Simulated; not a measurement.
# Collinear magnetic orders of EuFe2As2, part 2 of 2

Does EuFe2As2 prefer parallel or opposed moments?

Plane-wave spin-polarised DFT; first run at PBEsol with U = 6 eV on Eu f; each input names its own settings.

So far, largest site moment (μB): step 2 (start 1: ferro +++) 6.93; step 3 (start 2: ferri ++−) 6.93; step 4 (run 3 (antiferro q=(0,1/2,1/2) +−+−−+)) 6.91.

In doubt: couplings from runs with rigid moments are approximate, which bears on exchange couplings and what follows from them.

### Step 5. Run 4 (antiferro q=(1/2,1/2,0) +−+−+−)

Level of this step: PBEsol with U = 6 eV on Eu f; plane-wave spin-polarised DFT, collinear, default PAW files, self-consistent single point.

The density is converged from the given moments; the state reached depends on that start.

The cell is doubled to 10 atoms to hold this order.

This run holds the same structure in another cell (a 6.638 → 13.277 Å, b 13.253 → 12.676 Å, c 8.620 → 3.908 Å, α 25.7 → 72.0°, β 39.6 → 72.7°, γ 34.3 → 17.1°).

input.yaml reads:

```yaml
crystal:
  lattice:
    - [0.0, 5.5546, 12.059]
    - [2.74915, 2.7773, 12.059]
    - [2.74915, 2.7773, 0.0]
  atoms:
    - { symbol: Eu, position: [0.0, 0.0, 0.0], spin: 7.0 }
    - { symbol: Eu, position: [0.5, 0.0, 0.0], spin: -7.0 }
    - { symbol: Fe, position: [0.0, 0.75, 0.75], spin: 2.8 }
    - { symbol: Fe, position: [0.5, 0.75, 0.75], spin: -2.8 }
    - { symbol: Fe, position: [0.0, 0.25, 0.25], spin: 2.8 }
    - { symbol: Fe, position: [0.5, 0.25, 0.25], spin: -2.8 }
    - { symbol: As, position: [0.0, 0.3632, 0.6368] }
    - { symbol: As, position: [0.5, 0.3632, 0.6368] }
    - { symbol: As, position: [0.0, 0.6368, 0.3632] }
    - { symbol: As, position: [0.5, 0.6368, 0.3632] }
magnetization:
  spin_polarized: true
kpoints:
  mp_grid: { grid: [5, 10, 10] }
hamiltonian:
  xc: pbesol
  hubbard:
    sites: [{ species: Eu, l: f, u_eff: 6.0 }]
    projectors: ortho-atomic
scf:
  occupations: { method: fermi_dirac, width: 0.1 }
  lower_state_search: "off"
checkpoint:
  write: ground.run
  compress: false
  write_wavefunctions: false
  write_every: 100000
```

On the command line:

```
dft run input.yaml --threads 4 --pin off --max-ram 8192MiB --backend cpu --events-out ev --progress --plain --runs-dir out
```

Numbers of over 12 decimals in the logs are rounded to 6 here.

Output:

```text
[...]
Crystal: 10 atoms, lattice volume = 184.146 Å³
Basis set: ecut = 420 eV, 3605 PW (Γ)
Bands: 110, of which v1, the nominal top of the filled ones, is band 79 counted from 1 (78 counted from 0)
Symmetry: 4 space group operations
[...]
k-points: 156 of 500
[...]
Starting moments: Σ|m| = 25.2 μB on 6 of 10 sites
[...]
Free energy (F): -54381.425848 eV
[...]
Internal energy: -54381.063742 eV  (E = F + TS)
E sigma→0 (E₀):  -54381.244795 eV
Entropy (-TS):   -0.362106 eV (-36.211 meV/atom)
Fermi energy:    13.760804 eV
[...]
Occupation matrices written to <dir>
[key lines of the parts left out:]
SCF converged after 19 iterations
Magnetization: 0.0000 μB (79.0000 up, 79.0000 down)
```

Wall time 99 s (4 threads of Arm Neoverse V2, shared host); peak memory 4.4 GiB; 6.6 min of CPU time.

The run ends antiferromagnetic, with moments up to 6.93 μB, 7.80 meV an atom below the first run in free energy.

### Step 6. Run 5 (antiferro q=(1/2,1/2,0) +−+−−+)

The density is converged from the given moments; the state reached depends on that start.

This order needs a doubled cell of 10 atoms.

Edit input.yaml of step 5 so:

```diff
@@ -10,4 +10,4 @@
     - { symbol: Fe, position: [0.5, 0.75, 0.75], spin: -2.8 }
-    - { symbol: Fe, position: [0.0, 0.25, 0.25], spin: 2.8 }
-    - { symbol: Fe, position: [0.5, 0.25, 0.25], spin: -2.8 }
+    - { symbol: Fe, position: [0.0, 0.25, 0.25], spin: -2.8 }
+    - { symbol: Fe, position: [0.5, 0.25, 0.25], spin: 2.8 }
     - { symbol: As, position: [0.0, 0.3632, 0.6368] }
```

Output:

```text
[...]
Crystal: 10 atoms, lattice volume = 184.146 Å³
Basis set: ecut = 420 eV, 3605 PW (Γ)
Bands: 110, of which v1, the nominal top of the filled ones, is band 79 counted from 1 (78 counted from 0)
Symmetry: 4 space group operations
[...]
k-points: 93 of 500 (time reversal used)
[...]
Starting moments: Σ|m| = 25.2 μB on 6 of 10 sites
[...]
Free energy (F): -54381.333567 eV
[...]
Internal energy: -54380.997988 eV  (E = F + TS)
E sigma→0 (E₀):  -54381.165777 eV
Entropy (-TS):   -0.335579 eV (-33.558 meV/atom)
Fermi energy:    13.716109 eV
[...]
Occupation matrices written to <dir>
[key lines of the parts left out:]
SCF converged after 37 iterations
Magnetization: 0.0000 μB (79.0000 up, 79.0000 down)
```

Wall time 3.6 min (4 threads); peak memory 2.9 GiB; 14 min of CPU time.

The run ends antiferromagnetic, with moments up to 6.92 μB, 1.43 meV an atom above the first run in free energy.

### Step 7. The states side by side

Lowest of the starts tried; no proof of the ground state. Ranking, by row:

| typed order | final state | order kept | energy over the lowest (meV an atom) | energy (meV a magnetic atom) | largest moment (μB) | net moment (μB a cell) | atoms |
| --- | --- | --- | --- | --- | --- | --- | --- |
| antiferro q=(0,1/2,1/2) +-+--+ | antiferromagnetic | yes | 0 | 0 | 6.907 | 0 | 10 |
| ferri ++- | ferrimagnetic | yes | 17.21 | 28.68 | 6.929 | 7.123 | 5 |
| antiferro q=(1/2,1/2,0) +-+-+- | antiferromagnetic | yes | 20.78 | 34.63 | 6.929 | 0 | 10 |
| ferro +++ | ferromagnetic | yes | 28.58 | 47.63 | 6.93 | 8.443 | 5 |
| antiferro q=(1/2,1/2,0) +-+--+ | antiferromagnetic | yes | 30.01 | 50.01 | 6.923 | 0 | 10 |

### Step 8. Against a Heisenberg model

Couplings from a run on the lowest state (rigid moments), the nearest shells, then any above a tenth of the largest J:

| pair | distance (Å) | mean J (meV) | range within the shell (meV) |
| --- | --- | --- | --- |
| Fe–Fe | 2.75 | -15.8 | 0 |
| Fe–Fe | 2.78 | 0.0296 | 0 |
| Eu–Fe | 3.59 | -1.10 | 0.37 |
| Eu–Eu | 3.91 | 0.606 | 0 |
| Fe–Fe | 3.91 | -10.1 | 0 |
| Eu–Fe | 5.29 | 0.313 | 0.13 |
| Eu–Fe | 5.32 | 0.578 | 0.065 |
| Eu–Eu | 5.50 | 0.152 | 0 |
| Fe–Fe | 5.50 | -2.55 | 0 |
| Fe–Fe | 6.03 | -2.24 | 0 |

With E = −Σ J e·e over ordered pairs, summed pair by pair out to 7.69 Å, the orders cost (meV a magnetic atom):

| typed order | self-consistent | from the couplings |
| --- | --- | --- |
| antiferro q=(0,1/2,1/2) +-+--+ | 0.0 | 0.0 |
| ferri ++- | 28.7 | 52.1 |
| antiferro q=(1/2,1/2,0) +-+-+- | 34.6 | 60.3 |
| ferro +++ | 47.6 | 91.9 |
| antiferro q=(1/2,1/2,0) +-+--+ | 50.0 | 88.0 |

### Step 9. Results

- lowest state found: antiferromagnetic (typed antiferro q=(0,1/2,1/2) +−+−−+)
- largest site moment in that state: 6.91 μB
- net moment a cell in that state: 0 μB
- next state: ferrimagnetic, 28.7 meV a magnetic atom higher

In words: Of the runs that finished, the antiferromagnetic state from the start «antiferro q=(0,1/2,1/2) +−+−−+» lies lowest, with moments up to 6.91 μB, 29 meV a magnetic atom below the next, a ferrimagnetic state. A coupling run on the lowest state with moments reads a negative rotation (-64 meV a cell at q = (-0.50, 0.00, -0.50) of its cell, a point of a coarse mesh), so another order, collinear or not, may lie lower; for orders in the ranking the self-consistent energies outweigh this reading. The couplings rank the orders otherwise than the self-consistent runs; why was not tested. These are free energies at a smearing of 0.1 eV; extrapolated to zero width the step to the next state is 39.6 meV a magnetic atom.

**Limits.** Only free energies at a smearing of 0.1 eV are compared; with states at the Fermi level the differences shift at zero width. Only 5 distinct end states were reached, which is no proof of the ground state: further patterns and wavevectors are not in the ranking. The cell is a database entry; whether it is the phase that this substance takes at low temperature was not checked, so the results belong to this structure alone. The program's own search for lower states was off in the run that this rests on. The 4f shell is half filled, so it carries no orbital moment to first order.

[Logs and program files are shortened in this print: banners, set-up blocks, solver, clock and traceback lines can be left out without a mark of their own.]

[Logs are printed without paths, hosts, clocks, repeated set-up lines and the standing remarks that a program may print on its own settings, such as how far it seeks lower states.]

[Hosts, paths, dates, database ids (printed as entryN), source tags and the programs' standing remarks are cut or masked in the printed files.]

[Where a cell is said to come from a database of computed structures, the database is the Materials Project.]
